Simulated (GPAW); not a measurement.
## GeSe (Pnma): G0W0 on several meshes in GPAW

Wanted: mesh dependence and cost of G0W0 for GeSe (Pnma).

Program: GPAW 26.7.0. Level of theory: PBE and many-body steps on it, plane waves. Results are calculated unless marked as measured.

The database entry behind the starting cell differs from later determinations by our own check (about 0.3 % short), so it need not match the best structure at ambient conditions.

### Step 1. Set-up

It takes space group Pnma (No. 62, orthorhombic). The conventional cell has a = 10.790 Å, b = 3.820 Å, c = 4.380 Å, α = 90.00°, β = 90.00°, γ = 90.00°. Nearest to Ge lie 3 Se at 2.54 to 2.58 Å. Se has 3 Ge at 2.54 to 2.58 Å nearest. Farther neighbours and most contacts between anions are not listed.

Structure file:

```cif
data_structure
_symmetry_space_group_name_H-M 'P 1'
_symmetry_Int_Tables_number 1
_cell_length_a 10.7900
_cell_length_b 3.8200
_cell_length_c 4.3800
_cell_angle_alpha 90.000
_cell_angle_beta 90.000
_cell_angle_gamma 90.000
_cell_volume 180.53
loop_
_atom_site_label
_atom_site_type_symbol
_atom_site_fract_x
_atom_site_fract_y
_atom_site_fract_z
_atom_site_occupancy
Ge1 Ge 0.12100 0.75000 0.89400 1
Ge2 Ge 0.62100 0.75000 0.60600 1
Ge3 Ge 0.37900 0.25000 0.39400 1
Ge4 Ge 0.87900 0.25000 0.10600 1
Se5 Se 0.85200 0.75000 0.49700 1
Se6 Se 0.35200 0.75000 0.00300 1
Se7 Se 0.64800 0.25000 0.99700 1
Se8 Se 0.14800 0.25000 0.50300 1
```

The cell and positions come from the Crystallography Open Database and are kept as given unless a step says otherwise.

### Step 2. Empty states on the mesh, 2×4×4 mesh, 419 bands

This step: GPAW 26.7.0; DFT, PBE, plane waves, PAW.

The sums over transitions need many empty states on a uniform mesh; this step solves for them.

Contents of run.py:

```python
import json
import numpy as np
from gpaw.mpi import world
from gpaw import GPAW

calc = GPAW('gs.gpw').fixed_density(kpts={'size': (2, 4, 4), 'gamma': True},
    parallel={'domain': 1, 'band': 1},
    txt='nscf.txt')
calc.diagonalize_full_hamiltonian(nbands=419)
calc.write('full.gpw', mode='all')
res = {}
kpts = calc.get_ibz_k_points()
res['kpts'] = kpts
res['eigenvalues'] = [calc.get_eigenvalues(kpt=k) for k in range(len(kpts))]
res['n_electrons'] = calc.get_number_of_electrons()

if world.rank == 0:
    with open('result.json', 'w') as f:
        json.dump(res, f, default=lambda x: x.tolist())
```

On the command line:

```sh
$ mpirun -n 8 gpaw python run.py
```

Numbers of over 12 decimals in the logs are rounded to 6 here.

What it wrote:

```text
Diagonalizing LCAO Hamiltonian
Converting LCAO to pw mode
convergence criteria:
- Maximum integral of absolute [eigenst]ate change: 4e-08 eV^2 / valence electron
maximum number of iterations: 100

SCF iterations
|iter     |     time |      energy | eigst |  dens |
|iter:   1|  |             | +0.04 |       |
|iter:   2|  |             | -1.54 |       |
|iter:   3|  |             | -2.45 |       |
[...]
|iter:  11|  |             | -6.74 |       |
|iter:  12|  |             | -7.21 |       |
|iter:  13|  |             | -7.54c|       |
SCF steps: 13
  __  _  _
 | _ |_)|_||  |
 |__||  | ||/\| - 26.7.0

Input parameters:
  mode=PW(ecut=450.000000),
  convergence={'density': 1e-06, 'bands': -3},
  gpts=array([54, 20, 24]),
  kpts=MonkhorstPack(size=(2, 4, 4), gamma=True),
  maxiter=100,
  nbands=30,
  occupations=Occupations(name='fermi-dirac', width=0.001, fixmagmom=False),
  parallel={'domain': 1, 'band': 1},
  xc=XC(name='PBE')
Matrix size: 3923x3923
# Writing to full.gpw (mode='all')
  [... matrices ...]

timing:  # [seconds]
  Total: 123.505  # ━━━━━━━━━━━━━━━━━━━━━━━━━━━━━━━━━━━━━━━━━━━━━━━━━━━━━━━━━
```

Elapsed: 2.2 min, on 8 MPI ranks of Intel Xeon Platinum 8259CL at 2.50GHz (Skylake/Cascade Lake), shared host; peak memory 11 GiB.

This step gave:

```yaml
gap: 0.7203 eV
k_of_the_valence_top: 0, 0, 0
k_of_the_conduction_bottom: 0, 0, 0
least_direct_gap: 0.7203 eV
k_points_computed: 20
lowest_point_of_the_top_converged_band_above_the_valence_top: 87.1071 eV
```

On this mesh the gap is 0.720 eV.

### Step 3. 2×4×4

G0W0 replaces the xc potential by the self-energy, built once from these orbitals. Only a window of levels is corrected, while the sums run over the empty bands that the input names.

This step: G0W0 on PBE, plane waves, PAW.

Contents of run.py:

```python
import json
import numpy as np
from gpaw.mpi import world
from gpaw.response.g0w0 import G0W0

gw = G0W0('full.gpw',
    filename='gw',
    kpts=[0],
    bands=(18, 22),
    ecut=60,
    nbands=190,
    integrate_gamma='WS',
    ppa=True)
gw.calculate()
res = {mode: {k: v for k, v in r.items() if k != 'sigma_eskwn'}
       for mode, r in gw.all_results.items()}

if world.rank == 0:
    with open('result.json', 'w') as f:
        json.dump(res, f, default=lambda x: x.tolist())
```

On the command line:

```sh
$ mpirun -n 8 gpaw python run.py
```

What it wrote:

```text
Using integrator: PointIntegrator
FrequencyGridDescriptor(from 0.000+0.000j to 0.000+27.211j eV, 2 points)
Nonperiodic BCs:  [False False False]
Using integrator: PointIntegrator
FrequencyGridDescriptor(from 0.000+0.000j to 0.000+27.211j eV, 2 points)
Nonperiodic BCs:  [False False False]
  ___  _ _ _
 |   || | | |
 | | || | | |
 |__ ||_____|
 |___|

BZ k-points: Symmetries present (total): 2

  [... matrices ...]
32 k-points: 2 x 4 x 4 Monkhorst-Pack grid + [1/4,1/8,1/8]
20 k-points in the irreducible part of the Brillouin zone
       k-points in crystal coordinates                weights
   0:     0.00000000    0.00000000    0.00000000          1/32
   1:     0.00000000    0.00000000    0.25000000          2/32
   2:     0.00000000    0.00000000    0.50000000          1/32
   3:     0.00000000    0.25000000   -0.25000000          2/32
   4:     0.00000000    0.25000000    0.00000000          2/32
   5:     0.00000000    0.25000000    0.25000000          2/32
   6:     0.00000000    0.25000000    0.50000000          2/32
   7:     0.00000000    0.50000000    0.00000000          1/32
   8:     0.00000000    0.50000000    0.25000000          2/32
   9:     0.00000000    0.50000000    0.50000000          1/32
          ...
  19:     0.50000000    0.50000000    0.50000000          1/32

Distributing spins, k-points and bands (1 x 1 x 4) over 8 processes
Number of blocks: 1

Quasi particle states:
k-points (IBZ indices): [0]
Band range: (18, 22)
  [... matrices ...]
Computational parameters:
Plane wave cut-off: 60 eV
Number of bands: 190
Coulomb cutoff: None
Broadening: 0.1 eV

fxc modes: GW
Kernel: RPA
Using Godby-Needs plasmon-pole approximation:
  Fitting energy: i*E0, E0 = 1.000 Hartree
Summing all q:

Calculating screened Coulomb potential
No Coulomb truncation
FrequencyGridDescriptor(from 0.000+0.000j to 0.000+27.211j eV, 2 points)
Removing empty qpoint cache files...

Calculating chi0 body with:
    Ground state adapter containing:
    Number of spins: 1
    Number of kpoints: 32
    Number of irreducible kpoints: 20
    Number of completely occupied states: 20
    Number of partially occupied states: 20
    Occupied states memory: 7.91015625 M / cpu

    Linear response parametrization:
    q_c: [0.0, 0.0, 0.0]
    Number of frequency points: 2
    Planewave cutoff: 60.0
    Number of bands: 190
    Number of planewaves: 189
    Broadening (eta): 1e-06
    comm.size: 8
    kncomm.size: 8
    blockcomm.size: 1

    Memory estimate of potentially large arrays:
        chi0_wGG: 1.090118 M / cpu
Integrating chi0 body.

Symmetries of q_c:
    Direct symmetries (Uq -> q): 2
    Indirect symmetries (TUq -> q): 0
In total 2 allowed symmetries.

  [... matrices ...]
20 groups of equivalent kpoints. 37.5% reduction.

Integral kind: response function
Integrating chi0 head and wings.

Symmetries of q_c:
    Direct symmetries (Uq -> q): 2
    Indirect symmetries (TUq -> q): 0
In total 2 allowed symmetries.

  [... matrices ...]
20 groups of equivalent kpoints. 37.5% reduction.

Integral kind: response function wings

Calculating chi0 body with:
    Ground state adapter containing:
    Number of spins: 1
    Number of kpoints: 32
    Number of irreducible kpoints: 20
    Number of completely occupied states: 20
    Number of partially occupied states: 20
    Occupied states memory: 7.91015625 M / cpu

    Linear response parametrization:
[... the further q-points ...]

Results:
f:      Occupation numbers
eps:     KS-eigenvalues [eV]
vxc:     KS vxc [eV]
exx:     Exact exchange [eV]
sigma:   Self-energies [eV]
dsigma:  Self-energy derivatives
Z:       Renormalization factors
qp:      QP-energies [eV]

k-point 0 (0): (0.000, 0.000, 0.000)                GW
band       f     eps     vxc     exx   sigma  dsigma       Z      qp
                                                                   GW
  18   1.000   5.306 -14.302 -16.187   1.794  -0.287   0.777   5.236
  19   1.000   6.042 -15.063 -16.396   1.415  -0.280   0.781   6.106
  20   0.000   6.763 -12.058  -8.660  -3.030  -0.261   0.793   7.055
  21   0.000   8.770 -11.814  -7.857  -3.647  -0.264   0.791   9.015
```

The job ended after 2.4 min (8 MPI ranks; peak memory 3.2 GiB).

Numbers from this step:

- G0W0 gap on the points computed: 0.9491 eV
- least direct G0W0 gap on the computed points: 0.9491 eV
- Z at the valence top: 0.7813
- Z at the conduction bottom: 0.7928
- starting gap on the mesh: 0.7203 eV
- k of the valence top: 0, 0, 0
- k of the conduction bottom: 0, 0, 0

The gap on the mesh goes from 0.72 eV to 0.95 eV, a correction of +0.23 eV.

### Step 4. Empty states on the mesh, 1×2×2 mesh, 200 bands

This step: DFT, PBE, plane waves, PAW.

Contents of run.py:

```python
import json
import numpy as np
from gpaw.mpi import world
from gpaw import GPAW

calc = GPAW('gs.gpw').fixed_density(kpts={'size': (1, 2, 2), 'gamma': True},
    nbands=233,
    convergence={'bands': 200},
    txt='nscf.txt')
calc.write('full.gpw', mode='all')
res = {}
kpts = calc.get_ibz_k_points()
res['kpts'] = kpts
res['eigenvalues'] = [calc.get_eigenvalues(kpt=k) for k in range(len(kpts))]
res['n_electrons'] = calc.get_number_of_electrons()

if world.rank == 0:
    with open('result.json', 'w') as f:
        json.dump(res, f, default=lambda x: x.tolist())
```

On the command line:

```sh
$ mpirun -n 8 gpaw python run.py
```

What it wrote:

```text
Diagonalizing LCAO Hamiltonian
Converting LCAO to pw mode
convergence criteria:
- Maximum integral of absolute [eigenst]ate change: 4e-08 eV^2 / valence electron
maximum number of iterations: 100

SCF iterations
|iter     |     time |      energy | eigst |  dens |
|iter:   1|  |             | +4.09 |       |
|iter:   2|  |             | +2.89 |       |
|iter:   3|  |             | +1.81 |       |
[...]
|iter:  14|  |             | -6.70 |       |
|iter:  15|  |             | -7.32 |       |
|iter:  16|  |             | -7.55c|       |
SCF steps: 16
  __  _  _
 | _ |_)|_||  |
 |__||  | ||/\| - 26.7.0

Input parameters:
  mode=PW(ecut=450.000000),
  convergence={'bands': 200},
  gpts=array([54, 20, 24]),
  kpts=MonkhorstPack(size=(1, 2, 2), gamma=True),
  maxiter=100,
  nbands=233,
  occupations=Occupations(name='fermi-dirac', width=0.001, fixmagmom=False),
  parallel={},
  xc=XC(name='PBE')
# Writing to full.gpw (mode='all')
  [... matrices ...]

timing:  # [seconds]
  Total: 0.111  # ━━━━━━━━━━━━━━━━━━━━━━━━━━━━━━━━━━━━━━━━━━━━━━━━━━━━━━━━━━━
```

The job ended after 19 s (8 MPI ranks; peak memory 1.7 GiB).

This step gave:

```yaml
gap: 0.7203 eV
k_of_the_valence_top: 0, 0, 0
k_of_the_conduction_bottom: 0, 0, 0
least_direct_gap: 0.7203 eV
k_points_computed: 4
lowest_point_of_the_top_converged_band_above_the_valence_top: 48.64 eV
```

On this mesh the gap is 0.720 eV.

### Step 5. 1×2×2

This step: G0W0 on PBE, plane waves, PAW.

Contents of run.py:

```python
import json
import numpy as np
from gpaw.mpi import world
from gpaw.response.g0w0 import G0W0

gw = G0W0('full.gpw',
    filename='gw',
    kpts=[0],
    bands=(18, 22),
    ecut=60,
    nbands=190,
    integrate_gamma='WS',
    ppa=True)
gw.calculate()
res = {mode: {k: v for k, v in r.items() if k != 'sigma_eskwn'}
       for mode, r in gw.all_results.items()}

if world.rank == 0:
    with open('result.json', 'w') as f:
        json.dump(res, f, default=lambda x: x.tolist())
```

On the command line:

```sh
$ mpirun -n 8 gpaw python run.py
```

What it wrote:

```text
Using integrator: PointIntegrator
FrequencyGridDescriptor(from 0.000+0.000j to 0.000+27.211j eV, 2 points)
Nonperiodic BCs:  [False False False]
Using integrator: PointIntegrator
FrequencyGridDescriptor(from 0.000+0.000j to 0.000+27.211j eV, 2 points)
Nonperiodic BCs:  [False False False]
  ___  _ _ _
 |   || | | |
 | | || | | |
 |__ ||_____|
 |___|

BZ k-points: Symmetries present (total): 2

  [... matrices ...]
4 k-points: 1 x 2 x 2 Monkhorst-Pack grid + [0.000000,1/4,1/4]
4 k-points in the irreducible part of the Brillouin zone
       k-points in crystal coordinates                weights
   0:     0.00000000    0.00000000    0.00000000          1/4
   1:     0.00000000    0.00000000    0.50000000          1/4
   2:     0.00000000    0.50000000    0.00000000          1/4
   3:     0.00000000    0.50000000    0.50000000          1/4

Distributing spins, k-points and bands (1 x 1 x 4) over 8 processes
Number of blocks: 1

Quasi particle states:
k-points (IBZ indices): [0]
Band range: (18, 22)
  [... matrices ...]
Computational parameters:
Plane wave cut-off: 60 eV
Number of bands: 190
Coulomb cutoff: None
Broadening: 0.1 eV

fxc modes: GW
Kernel: RPA
Using Godby-Needs plasmon-pole approximation:
  Fitting energy: i*E0, E0 = 1.000 Hartree
Summing all q:

Calculating screened Coulomb potential
No Coulomb truncation
FrequencyGridDescriptor(from 0.000+0.000j to 0.000+27.211j eV, 2 points)
Removing empty qpoint cache files...

Calculating chi0 body with:
    Ground state adapter containing:
    Number of spins: 1
    Number of kpoints: 4
    Number of irreducible kpoints: 4
    Number of completely occupied states: 20
    Number of partially occupied states: 20
    Occupied states memory: 7.91015625 M / cpu

    Linear response parametrization:
    q_c: [0.0, 0.0, 0.0]
    Number of frequency points: 2
    Planewave cutoff: 60.0
    Number of bands: 190
    Number of planewaves: 189
    Broadening (eta): 1e-06
    comm.size: 8
    kncomm.size: 8
    blockcomm.size: 1

    Memory estimate of potentially large arrays:
        chi0_wGG: 1.090118 M / cpu
Integrating chi0 body.

Symmetries of q_c:
    Direct symmetries (Uq -> q): 2
    Indirect symmetries (TUq -> q): 0
In total 2 allowed symmetries.

  [... matrices ...]
4 groups of equivalent kpoints. 0.0% reduction.

Integral kind: response function
Integrating chi0 head and wings.

Symmetries of q_c:
    Direct symmetries (Uq -> q): 2
    Indirect symmetries (TUq -> q): 0
In total 2 allowed symmetries.

  [... matrices ...]
4 groups of equivalent kpoints. 0.0% reduction.

Integral kind: response function wings

Calculating chi0 body with:
    Ground state adapter containing:
    Number of spins: 1
    Number of kpoints: 4
    Number of irreducible kpoints: 4
    Number of completely occupied states: 20
    Number of partially occupied states: 20
    Occupied states memory: 7.91015625 M / cpu

    Linear response parametrization:
[... the further q-points ...]

Results:
f:      Occupation numbers
eps:     KS-eigenvalues [eV]
vxc:     KS vxc [eV]
exx:     Exact exchange [eV]
sigma:   Self-energies [eV]
dsigma:  Self-energy derivatives
Z:       Renormalization factors
qp:      QP-energies [eV]

k-point 0 (0): (0.000, 0.000, 0.000)                GW
band       f     eps     vxc     exx   sigma  dsigma       Z      qp
                                                                   GW
  18   1.000   5.306 -14.302 -16.286   1.908  -0.288   0.777   5.247
  19   1.000   6.042 -15.063 -16.649   1.666  -0.284   0.779   6.104
  20   0.000   6.763 -12.058  -8.190  -3.475  -0.267   0.789   7.073
  21   0.000   8.770 -11.814  -7.768  -3.823  -0.273   0.785   8.946
```

Elapsed: 16 s, on 8 MPI ranks; peak memory 2.2 GiB.

Numbers from this step:

```yaml
g0w0_gap_on_the_points_computed: 0.9683 eV
least_direct_g0w0_gap_on_the_computed_points: 0.9683 eV
z_at_the_valence_top: 0.7790
z_at_the_conduction_bottom: 0.7895
starting_gap_on_the_mesh: 0.7203 eV
k_of_the_valence_top: 0, 0, 0
k_of_the_conduction_bottom: 0, 0, 0
```

Against G0W0 in GPAW (2×4×4 mesh, 190 bands, screening to 60 eV, Godby-Needs plasmon pole), the gap moves by +0.019 eV.

### Step 6. Side by side

Times are wall times on 8 MPI ranks of Intel Xeon Platinum 8259CL at 2.50GHz (Skylake/Cascade Lake), shared host, good to a factor of about two.

```csv
run,mesh,bands,screening cutoff (eV),DFT gap (eV),gap on the mesh (eV),direct (eV),time
2×4×4,2×4×4,190,60,0.720,0.949,0.949,2.4 min
1×2×2,1×2×2,190,60,0.720,0.968,0.968,16 s
```

### Step 7. Outcome

```
2×4×4        : 0.949 eV
1×2×2        : 0.968 eV
known limits : not at the basis limit; no spin-orbit coupling; coarse k mesh
```

What this shows: 1×2×2: +0.019 eV against 2×4×4. Bands and cutoff are finite, so the gap is not at the basis limit. The miss can reach some tenths of an eV and take either sign; the mesh is an error of its own. These stock PAW sets were not made for GW; the filled d or f shell of Ge and Se lies in the frozen core, which bears on start and correction. In the G0W0 runs levels were corrected at 1 k point alone, so a gap called «on the mesh» is the least over those, and an edge elsewhere would be missed. A denser mesh or path gives a starting gap of 0.63 eV: the GW mesh misses a band edge, so its gaps are not the fundamental one. The 2×4×4 mesh is coarse for this cell, which bears on the long-range parts of exchange and screening. Mesh or cutoff lie under what a gap needs, so these runs test behaviour and cost; their gaps are not to be quoted. The many-body steps are scalar-relativistic: spin-orbit coupling is not in them.

[Paths, hosts, dates, memory and timing lines, banners, echoed tables and standing remarks are left out of the program output.]

[Logs are printed without paths, hosts, clocks, repeated set-up lines and the standing remarks that a program may print on its own settings, such as how far it seeks lower states.]

[Runs of the session that timed out or met a known fault of the program may be left out.]

[Hosts, paths, dates, database ids (printed as entryN), source tags and the programs' standing remarks are cut or masked in the printed files.]
